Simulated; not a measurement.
# Magnetic state of TiCr2Se4 from several starts, part 2 of 2

Aim: find out whether TiCr2Se4 carries moments, and which collinear order costs least.

Plane-wave spin-polarised DFT; first run at LDA with U = 2.8 eV on Cr d and U = 2.4 eV on Ti d; each input names its own settings.

So far, largest site moment (μB): step 2 (start 1: ferro +++) 3.52.

In doubt: couplings from runs with rigid moments are approximate, which bears on exchange couplings and what follows from them.

## Step 3: Run 2 (ferri +−−)

Level of this step: LDA with U = 2.4 eV on Ti d and U = 2.8 eV on Cr d; plane-wave spin-polarised DFT, collinear, default PAW files, self-consistent single point.

Opposed moments come next; the k mesh has the same density, so that energies compare.

The shells start from the occupation matrices of the lowest run so far, in the hope that the orders share one orbital state.

Input file input.yaml:

```yaml
crystal:
  lattice:
    - [6.7490984323, -1.8152705, 0.0]
    - [6.7490984323, 1.8152705, 0.0]
    - [-2.8493858556, 0.0, 5.727950203]
  atoms:
    - { symbol: Ti, position: [0.755908, 0.755908, 0.787848], spin: 1.0 }
    - { symbol: Cr, position: [0.2418375, 0.2418375, 0.216645], spin: -3.0 }
    - { symbol: Cr, position: [0.5014995, 0.5014995, 0.50178], spin: -3.0 }
    - { symbol: Se, position: [0.1347395, 0.1347395, 0.47018] }
    - { symbol: Se, position: [0.8658045, 0.8658045, 0.521747] }
    - { symbol: Se, position: [0.618353, 0.618353, 0.951294] }
    - { symbol: Se, position: [0.3818615, 0.3818615, 0.050506] }
magnetization:
  spin_polarized: true
kpoints:
  mp_grid: { grid: [8, 8, 4] }
hamiltonian:
  xc: lda
  hubbard:
    occupation_matrices:
      a0_more:
        matrix:
          - [0.7752, 0.082, 0.0, 0.0331, 0.0]
          - [0.082, 0.2886, 0.0, 0.0978, 0.0]
          - [0.0, 0.0, 0.2951, 0.0, -0.0975]
          - [0.0331, 0.0978, 0.0, 0.2892, 0.0]
          - [0.0, 0.0, -0.0975, 0.0, 0.2562]
      a0_less:
        matrix:
          - [0.0801, -0.0253, 0.0, -0.0297, 0.0]
          - [-0.0253, 0.1787, 0.0, 0.0806, 0.0]
          - [0.0, 0.0, 0.2263, 0.0, -0.0739]
          - [-0.0297, 0.0806, 0.0, 0.1865, 0.0]
          - [0.0, 0.0, -0.0739, 0.0, 0.1426]
      a1_more:
        matrix:
          - [0.9624, 0.0482, 0.0, 0.0511, 0.0]
          - [0.0482, 0.8082, 0.0, -0.1574, 0.0]
          - [0.0, 0.0, 0.7519, 0.0, 0.1219]
          - [0.0511, -0.1574, 0.0, 0.8358, 0.0]
          - [0.0, 0.0, 0.1219, 0.0, 0.9087]
      a1_less:
        matrix:
          - [0.0579, -0.0186, 0.0, -0.0195, 0.0]
          - [-0.0186, 0.1328, 0.0, 0.068, 0.0]
          - [0.0, 0.0, 0.1665, 0.0, -0.057]
          - [-0.0195, 0.068, 0.0, 0.1211, 0.0]
          - [0.0, 0.0, -0.057, 0.0, 0.0846]
      a2_more:
        matrix:
          - [0.7749, 0.0454, 0.0, 0.0045, 0.0]
          - [0.0454, 0.9585, 0.0, 0.0036, 0.0]
          - [0.0, 0.0, 0.9745, 0.0, -0.0269]
          - [0.0045, 0.0036, 0.0, 0.9809, 0.0]
          - [0.0, 0.0, -0.0269, 0.0, 0.7066]
      a2_less:
        matrix:
          - [0.1503, -0.0198, 0.0, -0.0024, 0.0]
          - [-0.0198, 0.0557, 0.0, -0.0112, 0.0]
          - [0.0, 0.0, 0.0414, 0.0, 0.0094]
          - [-0.0024, -0.0112, 0.0, 0.0507, 0.0]
          - [0.0, 0.0, 0.0094, 0.0, 0.1592]
    sites:
      - { site: 0, l: d, u_eff: 2.4, starting_ns: [{ spin: up, occupation_matrix: a0_more }, { spin: down, occupation_matrix: a0_less }] }
      - { site: 1, l: d, u_eff: 2.8, starting_ns: [{ spin: up, occupation_matrix: a1_less }, { spin: down, occupation_matrix: a1_more }] }
      - { site: 2, l: d, u_eff: 2.8, starting_ns: [{ spin: up, occupation_matrix: a2_less }, { spin: down, occupation_matrix: a2_more }] }
    projectors: ortho-atomic
scf:
  occupations: { method: fermi_dirac, width: 0.02 }
  lower_state_search: "off"
checkpoint:
  write: ground.run
  compress: false
  write_wavefunctions: false
  write_every: 100000
```

Command:

```console
$ dft run input.yaml --threads 4 --pin off --max-ram 8192MiB --backend cpu --events-out ev --progress --plain --runs-dir out
```

Numbers of over 12 decimals in the logs are rounded to 6 here.

The log of the run:

```text
[...]
Crystal: 7 atoms, lattice volume = 140.351 Å³
Basis set: ecut = 420 eV, 2729 PW (Γ)
Bands: 67, of which v1, the nominal top of the filled ones, is band 52 counted from 1 (51 counted from 0)
Symmetry: 2 space group operations
[...]
k-points: 78 of 256 (time reversal used)
[...]
Starting moments: Σ|m| = 7 μB on 3 of 7 sites
[...]
SCF iter   1: F=—  HF=-30631.188660 eV  |F-HF|=—  |Δ(HF+E_count)|=         —  Δρ=6.45e-2 (↑6.45e-2 ↓5.41e-2)  dr2=4.07e1  dr2_m=7.13e-1  M=-5.276 μB ∫|m|=9.169 μB  β_m=1.00  ethr=3.10e-3  ⟨swp⟩=6.0  Hψ=33613  notcnv=0  defer=30
[...]
SCF iter  18: F=-30628.210326 eV  HF=-30628.210326 eV  |F-HF|=6.66e-8  |Δ(HF+E_count)|=   6.52e-8  Δρ=3.79e-6 (↑2.99e-6 ↓3.79e-6)  dr2=8.41e-8  dr2_m=4.05e-9  M=-6.001 μB ∫|m|=9.027 μB  ethr=9.62e-11  ⟨swp⟩=1.3  Hψ=25877  notcnv=0
SCF 1 converged in 18 iterations: F = -30628.210326 eV  dr2 = 8.41e-8
[...]
SCF converged after 18 iterations
Magnetization: -6.0005 μB (48.9997 up, 55.0003 down)
Absolute magnetization: 8.9931 μB (∫|ρ↑−ρ↓|, with the PAW one-centre terms)
[...]
Per-site moments (μB) at R_I (Å): [(0.689812, 1.032926), (-3.249390, 1.046384), (-3.443132, 1.069120), (0.108780, 1.076414), (0.174053, 1.081571), (0.130765, 1.032926), (0.077980, 1.048797)]
Free energy (F): -30628.210326 eV
[...]
Internal energy: -30628.208145 eV  (E = F + TS)
E sigma→0 (E₀):  -30628.209236 eV
Entropy (-TS):   -0.002182 eV (-0.312 meV/atom)
Fermi energy:    10.555595 eV
[...]
--- Specified on-site occupations, and those of the state reported ---
  electrons in the specified blocks: 12.4011 specified, 12.3913 found
  site 0 (l=d) ↑: largest change of an orbital's occupation 0.1224; electrons 1.9043 specified, 1.8030 found; spectral distance 0.1681
  site 0 (l=d) ↓: largest change of an orbital's occupation 0.0448; electrons 0.8142 specified, 0.9225 found; spectral distance 0.0544
[...]
Occupation matrices written to <dir>
```

Wall time 66 s (4 threads of Arm Neoverse V1, shared host); peak memory 1.4 GiB; 4.3 min of CPU time.

Site moment by atom:

| atom | site moment (μB) |
| --- | --- |
| Ti1 | 0.69 |
| Cr2 | -3.25 |
| Cr3 | -3.44 |
| Se4 | 0.11 |
| Se5 | 0.17 |
| Se6 | 0.13 |
| Se7 | 0.08 |

The program warns that the typed orbital occupations were not kept in this run.

The run ends ferrimagnetic, with moments up to 3.44 μB, 27.3 meV an atom above the first run in free energy.

## Step 4: Start 3: antiferro q=(1/2,1/2,1/2) +−+−−+

Wavevectors q are in fractions of the reciprocal vectors of the first cell as typed.

To compare like with like, the orbital state of the lowest run so far is carried over.

The cell is doubled to 14 atoms to hold this order.

input.yaml: that of step 3 with these lines changed.

```diff
@@ -2,13 +2,20 @@
   lattice:
-    - [6.7490984323, -1.8152705, 0.0]
-    - [6.7490984323, 1.8152705, 0.0]
-    - [-2.8493858556, 0.0, 5.727950203]
+    - [13.4981968646, -3.630541, 0.0]
+    - [13.4981968646, 0.0, 0.0]
+    - [3.8997125767, -1.8152705, 5.727950203]
   atoms:
-    - { symbol: Ti, position: [0.755908, 0.755908, 0.787848], spin: 1.0 }
-    - { symbol: Cr, position: [0.2418375, 0.2418375, 0.216645], spin: -3.0 }
-    - { symbol: Cr, position: [0.5014995, 0.5014995, 0.50178], spin: -3.0 }
-    - { symbol: Se, position: [0.1347395, 0.1347395, 0.47018] }
-    - { symbol: Se, position: [0.8658045, 0.8658045, 0.521747] }
-    - { symbol: Se, position: [0.618353, 0.618353, 0.951294] }
-    - { symbol: Se, position: [0.3818615, 0.3818615, 0.050506] }
+    - { symbol: Ti, position: [0.606076, 0.755908, 0.787848], spin: 1.0 }
+    - { symbol: Ti, position: [0.106076, 0.755908, 0.787848], spin: -1.0 }
+    - { symbol: Cr, position: [0.8916775, 0.2418375, 0.216645], spin: 3.0 }
+    - { symbol: Cr, position: [0.3916775, 0.2418375, 0.216645], spin: -3.0 }
+    - { symbol: Cr, position: [0.74911, 0.5014995, 0.50178], spin: -3.0 }
+    - { symbol: Cr, position: [0.24911, 0.5014995, 0.50178], spin: 3.0 }
+    - { symbol: Se, position: [0.76491, 0.1347395, 0.47018] }
+    - { symbol: Se, position: [0.26491, 0.1347395, 0.47018] }
+    - { symbol: Se, position: [0.7391265, 0.8658045, 0.521747] }
+    - { symbol: Se, position: [0.2391265, 0.8658045, 0.521747] }
+    - { symbol: Se, position: [0.524353, 0.618353, 0.951294] }
+    - { symbol: Se, position: [0.024353, 0.618353, 0.951294] }
+    - { symbol: Se, position: [0.974747, 0.3818615, 0.050506] }
+    - { symbol: Se, position: [0.474747, 0.3818615, 0.050506] }
 magnetization:
@@ -16,3 +23,3 @@
 kpoints:
-  mp_grid: { grid: [8, 8, 4] }
+  mp_grid: { grid: [7, 7, 7] }
 hamiltonian:
@@ -65,4 +72,7 @@
       - { site: 0, l: d, u_eff: 2.4, starting_ns: [{ spin: up, occupation_matrix: a0_more }, { spin: down, occupation_matrix: a0_less }] }
-      - { site: 1, l: d, u_eff: 2.8, starting_ns: [{ spin: up, occupation_matrix: a1_less }, { spin: down, occupation_matrix: a1_more }] }
-      - { site: 2, l: d, u_eff: 2.8, starting_ns: [{ spin: up, occupation_matrix: a2_less }, { spin: down, occupation_matrix: a2_more }] }
+      - { site: 1, l: d, u_eff: 2.4, starting_ns: [{ spin: up, occupation_matrix: a0_less }, { spin: down, occupation_matrix: a0_more }] }
+      - { site: 2, l: d, u_eff: 2.8, starting_ns: [{ spin: up, occupation_matrix: a1_more }, { spin: down, occupation_matrix: a1_less }] }
+      - { site: 3, l: d, u_eff: 2.8, starting_ns: [{ spin: up, occupation_matrix: a1_less }, { spin: down, occupation_matrix: a1_more }] }
+      - { site: 4, l: d, u_eff: 2.8, starting_ns: [{ spin: up, occupation_matrix: a2_less }, { spin: down, occupation_matrix: a2_more }] }
+      - { site: 5, l: d, u_eff: 2.8, starting_ns: [{ spin: up, occupation_matrix: a2_more }, { spin: down, occupation_matrix: a2_less }] }
     projectors: ortho-atomic
```

The log of the run:

```text
[...]
Free energy (F): -61255.934047 eV
[...]
Internal energy: -61255.923157 eV  (E = F + TS)
E sigma→0 (E₀):  -61255.928602 eV
Entropy (-TS):   -0.010890 eV (-0.778 meV/atom)
Fermi energy:    10.710558 eV
[...]
--- Specified on-site occupations, and those of the state reported ---
  electrons in the specified blocks: 24.8022 specified, 24.7801 found
[...]
and 4 further, of a largest change up to 0.0266
Occupation matrices written to <dir>
[key lines of the parts left out:]
SCF converged after 23 iterations
Magnetization: 0.0000 μB (104.0000 up, 104.0000 down)
```

Wall time 5.7 min (4 threads); peak memory 5 GiB.

Site moment by atom:

| atom | site moment (μB) |
| --- | --- |
| Ti1 | 0.71 |
| Ti2 | -0.71 |
| Cr3 | 3.15 |
| Cr4 | -3.15 |
| Cr5 | -3.50 |
| Cr6 | 3.50 |
| Se7 | -0.09 |
| Se8 | 0.09 |
| Se9 | 0.01 |
| Se10 | -0.01 |
| Se11 | -0.08 |
| Se12 | 0.08 |
| Se13 | -0.05 |
| Se14 | 0.05 |

The run ends antiferromagnetic, with moments up to 3.50 μB, 62.1 meV an atom above the first run in free energy.

## Step 5: Run 4 (antiferro q=(0,1/2,0) +−−+−+)

The density is converged from the given moments; the state reached depends on that start.

The shells start from the occupation matrices of the lowest run so far, in the hope that the orders share one orbital state.

This order needs a doubled cell of 14 atoms.

This run holds the same structure in another cell (a 13.978 → 6.989 Å, b 13.498 → 13.978 Å, c 7.163 → 6.398 Å, α 57.0 → 115.5°, β 53.7 → 115.5°, γ 15.1 → 30.1°).

Input file input.yaml:

```yaml
crystal:
  lattice:
    - [6.7490984323, -1.8152705, 0.0]
    - [13.4981968646, 3.630541, 0.0]
    - [-2.8493858556, 0.0, 5.727950203]
  atoms:
    - { symbol: Ti, position: [0.755908, 0.377954, 0.787848], spin: 1.0 }
    - { symbol: Ti, position: [0.755908, 0.877954, 0.787848], spin: -1.0 }
    - { symbol: Cr, position: [0.2418375, 0.12091875, 0.216645], spin: -3.0 }
    - { symbol: Cr, position: [0.2418375, 0.62091875, 0.216645], spin: 3.0 }
    - { symbol: Cr, position: [0.5014995, 0.25074975, 0.50178], spin: -3.0 }
    - { symbol: Cr, position: [0.5014995, 0.75074975, 0.50178], spin: 3.0 }
    - { symbol: Se, position: [0.1347395, 0.06736975, 0.47018] }
    - { symbol: Se, position: [0.1347395, 0.56736975, 0.47018] }
    - { symbol: Se, position: [0.8658045, 0.43290225, 0.521747] }
    - { symbol: Se, position: [0.8658045, 0.93290225, 0.521747] }
    - { symbol: Se, position: [0.618353, 0.3091765, 0.951294] }
    - { symbol: Se, position: [0.618353, 0.8091765, 0.951294] }
    - { symbol: Se, position: [0.3818615, 0.19093075, 0.050506] }
    - { symbol: Se, position: [0.3818615, 0.69093075, 0.050506] }
magnetization:
  spin_polarized: true
kpoints:
  mp_grid: { grid: [8, 4, 4] }
hamiltonian:
  xc: lda
  hubbard:
    occupation_matrices:
      a0_more:
        matrix:
          - [0.7752, 0.082, 0.0, 0.0331, 0.0]
          - [0.082, 0.2886, 0.0, 0.0978, 0.0]
          - [0.0, 0.0, 0.2951, 0.0, -0.0975]
          - [0.0331, 0.0978, 0.0, 0.2892, 0.0]
          - [0.0, 0.0, -0.0975, 0.0, 0.2562]
      a0_less:
        matrix:
          - [0.0801, -0.0253, 0.0, -0.0297, 0.0]
          - [-0.0253, 0.1787, 0.0, 0.0806, 0.0]
          - [0.0, 0.0, 0.2263, 0.0, -0.0739]
          - [-0.0297, 0.0806, 0.0, 0.1865, 0.0]
          - [0.0, 0.0, -0.0739, 0.0, 0.1426]
      a1_more:
        matrix:
          - [0.9624, 0.0482, 0.0, 0.0511, 0.0]
          - [0.0482, 0.8082, 0.0, -0.1574, 0.0]
          - [0.0, 0.0, 0.7519, 0.0, 0.1219]
          - [0.0511, -0.1574, 0.0, 0.8358, 0.0]
          - [0.0, 0.0, 0.1219, 0.0, 0.9087]
      a1_less:
        matrix:
          - [0.0579, -0.0186, 0.0, -0.0195, 0.0]
          - [-0.0186, 0.1328, 0.0, 0.068, 0.0]
          - [0.0, 0.0, 0.1665, 0.0, -0.057]
          - [-0.0195, 0.068, 0.0, 0.1211, 0.0]
          - [0.0, 0.0, -0.057, 0.0, 0.0846]
      a2_more:
        matrix:
          - [0.7749, 0.0454, 0.0, 0.0045, 0.0]
          - [0.0454, 0.9585, 0.0, 0.0036, 0.0]
          - [0.0, 0.0, 0.9745, 0.0, -0.0269]
          - [0.0045, 0.0036, 0.0, 0.9809, 0.0]
          - [0.0, 0.0, -0.0269, 0.0, 0.7066]
      a2_less:
        matrix:
          - [0.1503, -0.0198, 0.0, -0.0024, 0.0]
          - [-0.0198, 0.0557, 0.0, -0.0112, 0.0]
          - [0.0, 0.0, 0.0414, 0.0, 0.0094]
          - [-0.0024, -0.0112, 0.0, 0.0507, 0.0]
          - [0.0, 0.0, 0.0094, 0.0, 0.1592]
    sites:
      - { site: 0, l: d, u_eff: 2.4, starting_ns: [{ spin: up, occupation_matrix: a0_more }, { spin: down, occupation_matrix: a0_less }] }
      - { site: 1, l: d, u_eff: 2.4, starting_ns: [{ spin: up, occupation_matrix: a0_less }, { spin: down, occupation_matrix: a0_more }] }
      - { site: 2, l: d, u_eff: 2.8, starting_ns: [{ spin: up, occupation_matrix: a1_less }, { spin: down, occupation_matrix: a1_more }] }
      - { site: 3, l: d, u_eff: 2.8, starting_ns: [{ spin: up, occupation_matrix: a1_more }, { spin: down, occupation_matrix: a1_less }] }
      - { site: 4, l: d, u_eff: 2.8, starting_ns: [{ spin: up, occupation_matrix: a2_less }, { spin: down, occupation_matrix: a2_more }] }
      - { site: 5, l: d, u_eff: 2.8, starting_ns: [{ spin: up, occupation_matrix: a2_more }, { spin: down, occupation_matrix: a2_less }] }
    projectors: ortho-atomic
scf:
  occupations: { method: fermi_dirac, width: 0.02 }
  lower_state_search: "off"
checkpoint:
  write: ground.run
  compress: false
  write_wavefunctions: false
  write_every: 100000
```

The log of the run:

```text
[...]
Crystal: 14 atoms, lattice volume = 280.703 Å³
Basis set: ecut = 420 eV, 5475 PW (Γ)
Bands: 134, of which v1, the nominal top of the filled ones, is band 104 counted from 1 (103 counted from 0)
Symmetry: 1 space group operations
[...]
k-points: 68 of 128 (time reversal used)
[...]
Starting moments: Σ|m| = 14 μB on 6 of 14 sites
[...]
Free energy (F): -61256.191564 eV
[...]
Internal energy: -61256.184929 eV  (E = F + TS)
E sigma→0 (E₀):  -61256.188247 eV
Entropy (-TS):   -0.006636 eV (-0.474 meV/atom)
Fermi energy:    10.711595 eV
[...]
--- Specified on-site occupations, and those of the state reported ---
  electrons in the specified blocks: 24.8022 specified, 24.7828 found
[...]
and 4 further, of a largest change up to 0.0221
Occupation matrices written to <dir>
[key lines of the parts left out:]
SCF converged after 29 iterations
Magnetization: 0.0000 μB (104.0000 up, 104.0000 down)
```

Wall time 4.2 min (4 threads); peak memory 3.7 GiB.

The run ends antiferromagnetic, with moments up to 3.50 μB, 43.7 meV an atom above the first run in free energy.

## Step 6: Ranking

Lowest of the starts tried; no proof of the ground state. Ranking, by row:

| typed order | final state | order kept | energy over the lowest (meV an atom) | energy (meV a magnetic atom) | largest moment (μB) | net moment (μB a cell) | atoms |
| --- | --- | --- | --- | --- | --- | --- | --- |
| ferro +++ | ferromagnetic | yes | 0 | 0 | 3.522 | 8 | 7 |
| ferri +-- | ferrimagnetic | yes | 27.31 | 63.72 | 3.443 | -6.001 | 7 |
| antiferro q=(0,1/2,0) +--+-+ | antiferromagnetic | yes | 43.67 | 101.9 | 3.496 | 0 | 14 |
| antiferro q=(1/2,1/2,1/2) +-+--+ | antiferromagnetic | yes | 62.06 | 144.8 | 3.496 | 0 | 14 |

## Step 7: Against a Heisenberg model

Couplings from a run on the lowest state (rigid moments), the nearest shells, then any above a tenth of the largest J:

| pair | distance (Å) | mean J (meV) | range within the shell (meV) |
| --- | --- | --- | --- |
| Cr–Ti | 3.09 | 12.0 | 0 |
| Cr–Cr | 3.15 | 1.07 | 0 |
| Cr–Ti | 3.36 | 1.16 | 0 |
| Ti–Ti | 3.63 | 2.54 | 0 |
| Cr–Cr | 3.63 | 0.573 | 4.1 |
| Cr–Ti | 4.01 | 1.92 | 0 |
| Cr–Cr | 4.64 | 8.82 | 0 |
| Cr–Ti | 4.65 | 7.67 | 0 |
| Cr–Cr | 4.73 | 3.90 | 0 |
| Cr–Ti | 4.77 | 2.74 | 0 |
| Cr–Ti | 4.80 | 3.49 | 0 |
| Cr–Cr | 4.81 | 6.93 | 0 |

With E = −Σ J e·e over ordered pairs, summed pair by pair out to 11.32 Å, the orders cost (meV a magnetic atom):

| typed order | self-consistent | from the couplings |
| --- | --- | --- |
| ferro +++ | 0.0 | 0.0 |
| ferri +-- | 63.7 | 62.5 |
| antiferro q=(0,1/2,0) +--+-+ | 101.9 | 83.6 |
| antiferro q=(1/2,1/2,1/2) +-+--+ | 144.8 | 100.6 |

## Step 8: Summary of results

```
lowest state found                : ferromagnetic (typed ferro +++)
largest site moment in that state : 3.52 μB
net moment a cell in that state   : 8 μB
next state                        : ferrimagnetic, 63.7 meV a magnetic atom higher
```

Of the runs that finished, the ferromagnetic state from the start «ferro +++» lies lowest, with moments up to 3.52 μB, 64 meV a magnetic atom below the next, a ferrimagnetic state. Some runs did not keep the orbital occupations they were started from; how far that moves their energies was not tested. The couplings rank the orders as the self-consistent runs do; the largest miss is 44.2 meV, on an order at 145 meV.

What this leaves open: The k meshes of the cells are not all equivalent, which blurs small differences. Only free energies at a smearing of 0.02 eV are compared; with states at the Fermi level the differences shift at zero width. Only 4 distinct end states were reached, which is no proof of the ground state: further patterns and wavevectors are not in the ranking. The cell is a computed entry of a database, at its computed volume; whether it is the phase that this substance takes at low temperature was not checked, so the results belong to this structure alone. This state has no gap, for one spin at least. Whether the real crystal is a metal was not checked: correlation or a distortion that this level or cell lacks can open a gap in such compounds, and a U can create order in a metal.

[Logs and program files are shortened in this print: banners, set-up blocks, solver, clock and traceback lines can be left out without a mark of their own.]

[Logs are printed without paths, hosts, clocks, repeated set-up lines and the standing remarks that a program may print on its own settings, such as how far it seeks lower states.]

[Hosts, paths, dates, database ids (printed as entryN), source tags and the programs' standing remarks are cut or masked in the printed files.]

[Where a cell is said to come from a database of computed structures, the database is the Materials Project.]
